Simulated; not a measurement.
In doubt: masses and optical values from hybrid runs of this build are listed as unsure (in some of the runs), which bears on the screening that GW takes from such a start.

The crystal is P (layers cut from the bulk crystal).

The cell holds 4 atoms: 4 P. Its edges and angles: a = 4.439 Å, b = 3.297 Å, c = 27.400 Å, α = 90.0°, β = 90.0°, γ = 90.0°. It derives from P. Vacuum lies along c.

```
P
1.0
     4.43906    0.00000    0.00000
     0.00000    3.29706    0.00000
     0.00000    0.00000   27.40000
P
4
Direct
  0.41751 0.39838 0.46128
  0.08249 0.89838 0.46128
  0.91751 0.89838 0.53872
  0.58249 0.39838 0.53872
```

The structure was relaxed with PBE-D3(BJ). The runs that relaxed it are not among those shown. PAW set soft_2, made with PBE.

Gaps computed with an electronic-structure code without a self-energy: HSE06 1.41 eV, r2SCAN 0.90 eV and PBE0 2.10 eV.

Q: Estimate the G0W0@HSE06 gap with 6×8×1 mesh, 302 empty bands, screening to 48 eV, default PAW files.

About 1.96 eV: on its mesh the run moves the gap from 1.40 eV by +0.56 eV. Among the scalar-relativistic levels given, PBE0 is nearest (+0.14 eV). Bands and cutoff are finite, so the gap is not at the basis limit. The miss can reach some tenths of an eV and take either sign; the mesh is an error of its own. The mesh in the plane is coarse for a sheet; gap and any exciton binding can still move on denser ones.

Measured cost of this study's runs, whether or not they are used above (P, 4 atoms), all on 1 × NVIDIA H100 80GB HBM3 (shared by up to 6 runs) with 2 threads of AMD EPYC 7R13 (Zen 3), shared host:

| run | level | k-mesh | cutoff | empty bands | screening cutoff | frequencies | wall time |
| --- | --- | --- | --- | --- | --- | --- | --- |
| SCF and bands | HSE06 | 4×6×1 | 420 eV | – | – | – | 17 s |
| SCF and bands | r2SCAN | 6×8×1 | 500 eV | – | – | – | 6.3 s |
| G0W0 | HSE06 | 6×8×1 | 420 eV | 302 | 48 eV | contour deformation | 3.2 min |
| SCF and bands | PBE0 | 4×6×1 | 420 eV | – | – | – | 32 s |

[Paths, hosts, dates, memory and timing lines, banners, echoed tables and standing remarks are left out of the program output.]

[Logs are printed without paths, hosts, clocks, repeated set-up lines and the standing remarks that a program may print on its own settings, such as how far it seeks lower states.]

[Runs of the session that timed out or met a known fault of the program may be left out.]

[Cells called generated may have been cut or substituted from an entry of the Crystallography Open Database or the Materials Project.]

[Hosts, paths, dates, database ids (printed as entryN), source tags and the programs' standing remarks are cut or masked in the printed files.]
